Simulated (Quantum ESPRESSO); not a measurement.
**CrCuO2: magnetism against volume**

Aim: follow moments and order energies of CrCuO2 with volume.

Main program and level: Quantum ESPRESSO 7.5; PBEsol with U = 3.5 eV on Cr d and U = 6 eV on Cu d (ortho-atomic projectors); plane waves with GBRV 1.5 PBEsol potentials, no spin-orbit coupling.

This is a report of a sequence of runs, with most program output left out.

## Step 1: The starting structure

It takes space group R-3m (No. 166, trigonal). The conventional cell has a = 2.973 Å, b = 2.973 Å, c = 17.100 Å, α = 90.00°, β = 90.00°, γ = 120.00°. Cr has 6 O at 1.99 Å nearest. Nearest to Cu lie 2 O at 1.85 Å. Nearest to O lie 1 Cu at 1.85 Å and 3 Cr at 1.99 Å. Farther neighbours and most contacts between anions are not listed.

The cell comes from the Crystallography Open Database.

## Step 2: Volume 0.94, ferro ++

All lengths scale alike; the factor is that of the volume. Atoms keep their fractional places. Seeded atoms are those given a starting moment.

Contents of pw.in:

```
&CONTROL
  calculation = 'scf'
  prefix = 'pwscf'
  outdir = './tmp'
  pseudo_dir = './pseudo'
  disk_io = 'nowf'
  tprnfor = .true.
  tstress = .true.
/
&SYSTEM
  ibrav = 0
  nat = 4
  ntyp = 3
  ecutwfc = 40
  ecutrho = 280
  nbnd = 33
  occupations = 'smearing'
  smearing = 'fd'
  degauss = 0.00999582
  nspin = 2
  starting_magnetization(1) = 0.2143
  starting_magnetization(2) = 0.0526
  starting_magnetization(3) = 0
/
&ELECTRONS
  conv_thr = 8d-09
  electron_maxstep = 150
  mixing_beta = 0.3
/
ATOMIC_SPECIES
Cr     51.9961 cr_pbesol_v1.5.uspp.F.UPF
Cu     63.5460 cu_pbesol_v1.2.uspp.F.UPF
O      15.9990 o_pbesol_v1.2.uspp.F.UPF
CELL_PARAMETERS bohr
   2.7521039036    1.5889279296   10.5515519275
  -2.7521039036    1.5889279296   10.5515519275
   0.0000000000   -3.1778558592   10.5515519275
ATOMIC_POSITIONS crystal
Cr      0.5000000000    0.5000000000    0.5000000000
Cu      0.0000000000    0.0000000000    0.0000000000
O       0.1079200000    0.1079200000    0.1079200000
O       0.8920800000    0.8920800000    0.8920800000
K_POINTS automatic
8 8 8 0 0 0
HUBBARD {ortho-atomic}
U Cr-3d 3.5000
U Cu-3d 6.0000
```

Command:

```bash
OMP_NUM_THREADS=1 mpirun -n 2 pw.x -nk 2 -in pw.in > pw.out
```

The job ended after 3.2 min (2 MPI ranks of Intel Xeon 6975P-C (Granite Rapids), shared host; peak memory 0.38 GiB; 6.4 min of CPU time).

Spin moment in the atom's sphere by atom:

```csv
atom,spin moment in the atom's sphere (μB)
Cr1,2.44
Cu2,0.00
O3,-0.02
O4,-0.02
```

Numbers from this step:

```
smearing term TS       : 9.66e-5 eV
pressure               : 15.50 GPa
magnetization          : 3 μB
absolute magnetization : 3.143 μB
final state            : ferromagnetic
```

The typed signs were not kept.

## Step 3: Volume 0.94, ferri +-

Changes to pw.in since step 2:

```diff
@@ -15,3 +15,3 @@
   ecutrho = 280
-  nbnd = 33
+  nbnd = 32
   occupations = 'smearing'
@@ -21,3 +21,3 @@
   starting_magnetization(1) = 0.2143
-  starting_magnetization(2) = 0.0526
+  starting_magnetization(2) = -0.0526
   starting_magnetization(3) = 0
```

Elapsed: 3.1 min, on 2 MPI ranks; peak memory 0.37 GiB; 6.3 min of CPU time.

Spin moment in the atom's sphere by atom:

```csv
atom,spin moment in the atom's sphere (μB)
Cr1,2.44
Cu2,0.00
O3,-0.02
O4,-0.02
```

Read from the output:

```
smearing term TS       : 9.67e-5 eV
pressure               : 15.64 GPa
magnetization          : 3 μB
absolute magnetization : 3.143 μB
final state            : ferromagnetic
```

The typed signs were not kept.

## Step 4: Volume 0.94, no spin polarisation

Changes to pw.in since step 3:

```diff
@@ -15,3 +15,3 @@
   ecutrho = 280
-  nbnd = 32
+  nbnd = 31
   occupations = 'smearing'
@@ -19,6 +19,2 @@
   degauss = 0.00999582
-  nspin = 2
-  starting_magnetization(1) = 0.2143
-  starting_magnetization(2) = -0.0526
-  starting_magnetization(3) = 0
 /
```

Elapsed: 90 s, on 2 MPI ranks; peak memory 0.27 GiB.

Numbers from this step:

```yaml
smearing_term_ts: 0.2764 eV
pressure: 4.873 GPa
final_state: non-magnetic (no spin polarisation)
```

## Step 5: Volume 1.1, ferro ++

Changes to pw.in since step 4:

```diff
@@ -15,3 +15,3 @@
   ecutrho = 280
-  nbnd = 31
+  nbnd = 33
   occupations = 'smearing'
@@ -19,2 +19,6 @@
   degauss = 0.00999582
+  nspin = 2
+  starting_magnetization(1) = 0.2143
+  starting_magnetization(2) = 0.0526
+  starting_magnetization(3) = 0
 /
@@ -30,5 +34,5 @@
 CELL_PARAMETERS bohr
-   2.7521039036    1.5889279296   10.5515519275
-  -2.7521039036    1.5889279296   10.5515519275
-   0.0000000000   -3.1778558592   10.5515519275
+   2.9001453880    1.6743997205   11.1191422020
+  -2.9001453880    1.6743997205   11.1191422020
+   0.0000000000   -3.3487994409   11.1191422020
 ATOMIC_POSITIONS crystal
```

Wall time 3.4 min (2 MPI ranks); peak memory 0.41 GiB.

Read from the output:

```yaml
smearing_term_ts: 3.66e-4 eV
pressure: -12.03 GPa
magnetization: 3 μB
absolute_magnetization: 3.315 μB
final_state: ferromagnetic
largest_moment: 2.601 μB
```

The typed signs were not kept.

## Step 6: A faulty input

One input was spoiled on purpose, to see how the program answers.

Changes to pw.in since step 5:

```diff
@@ -23,6 +23,5 @@
   starting_magnetization(3) = 0
-/
 &ELECTRONS
   conv_thr = 8d-09
-  electron_maxstep = 150
+  electron_maxstep = 60
   mixing_beta = 0.3
@@ -33,6 +32,6 @@
 O      15.9990 o_pbesol_v1.2.uspp.F.UPF
-CELL_PARAMETERS bohr
-   2.9001453880    1.6743997205   11.1191422020
-  -2.9001453880    1.6743997205   11.1191422020
-   0.0000000000   -3.3487994409   11.1191422020
+CELL_PARAMETERS angstrom
+   1.4867000000    0.8583466452    5.7000000000
+  -1.4867000000    0.8583466452    5.7000000000
+   0.0000000000   -1.7166932904    5.7000000000
 ATOMIC_POSITIONS crystal
```

Elapsed: 0.63 s, on 2 MPI ranks; peak memory 0.05 GiB.

The program refused the input before any cycle.

The program's message: “read_namelists (1): bad line in namelist &system: "&ELECTRONS" (error could be in the previous line)”

The fault put into the input: a namelist without its slash.

## Step 7: All points

The runs not shown differ from these in the moved quantity alone.

States, by row:

```csv
volume,ferro ++,ferri +-,no spin polarisation
0.94,ferromagnetic,ferromagnetic,non-magnetic
0.97,ferromagnetic,ferromagnetic,non-magnetic
1,ferromagnetic,ferromagnetic,non-magnetic
1.03,ferromagnetic,ferromagnetic,non-magnetic
1.06,ferromagnetic,ferromagnetic,non-magnetic
1.1,ferromagnetic,ferromagnetic,non-magnetic
```

The largest site moment, ferro ++ = ferri +- by volume:

```csv
volume (factor),"largest site moment, ferro ++ = ferri +- (μB)"
0.9400,2.44
0.9700,2.47
1.0000,2.50
1.0300,2.53
1.0600,2.56
1.1000,2.60
```

The energy less that of the parallel start by volume; values in meV a seeded atom:

```csv
volume (factor),ferri +-,no spin polarisation
0.9400,-1.3e-5,1589
0.9700,8.5e-6,1631
1.0000,-5.0e-6,1670
1.0300,1.7e-6,1707
1.0600,3.9e-6,1740
1.1000,-4.3e-6,1782
```

Energy over the lowest against volume; values in meV an atom:

```csv
volume (factor),ferro ++,ferri +-,no spin polarisation
0.9400,35.7,35.7,830
0.9700,11.1,11.1,827
1.0000,0,0,835
1.0300,0.497,0.497,854
1.0600,10.8,10.8,881
1.1000,37.1,37.1,928
```

## Step 8: What came out

```yaml
moment_parallel_start: 2.44 to 2.60 μB
states_met_from_these_starts: ferromagnetic
```

**Reading.** The moment of the parallel start goes from 2.44 μB at 0.94 to 2.60 μB at 1.1. The net moment of the cell goes from 3 to 3 μB. The radius of the spheres follows the nearest distance, so part of the change of the site moments is the spheres'. Some or all runs of the second start lost their moments or typed signs, and their energies are those of the state reached. The largest moment of the start ferri +- lies between 2.44 and 2.60 μB. Energies are free energies at an electronic temperature of 1580 K, which lowers moments and differences where the moments are itinerant.

[Logs and program files are shortened in this print: banners, set-up blocks, solver, clock and traceback lines can be left out without a mark of their own.]

[Logs are printed without paths, hosts, clocks, repeated set-up lines and the standing remarks that a program may print on its own settings, such as how far it seeks lower states.]

[Hosts, paths, dates, database ids (printed as entryN), source tags and the programs' standing remarks are cut or masked in the printed files.]

[Where a cell is said to come from a database of computed structures, the database is the Materials Project.]
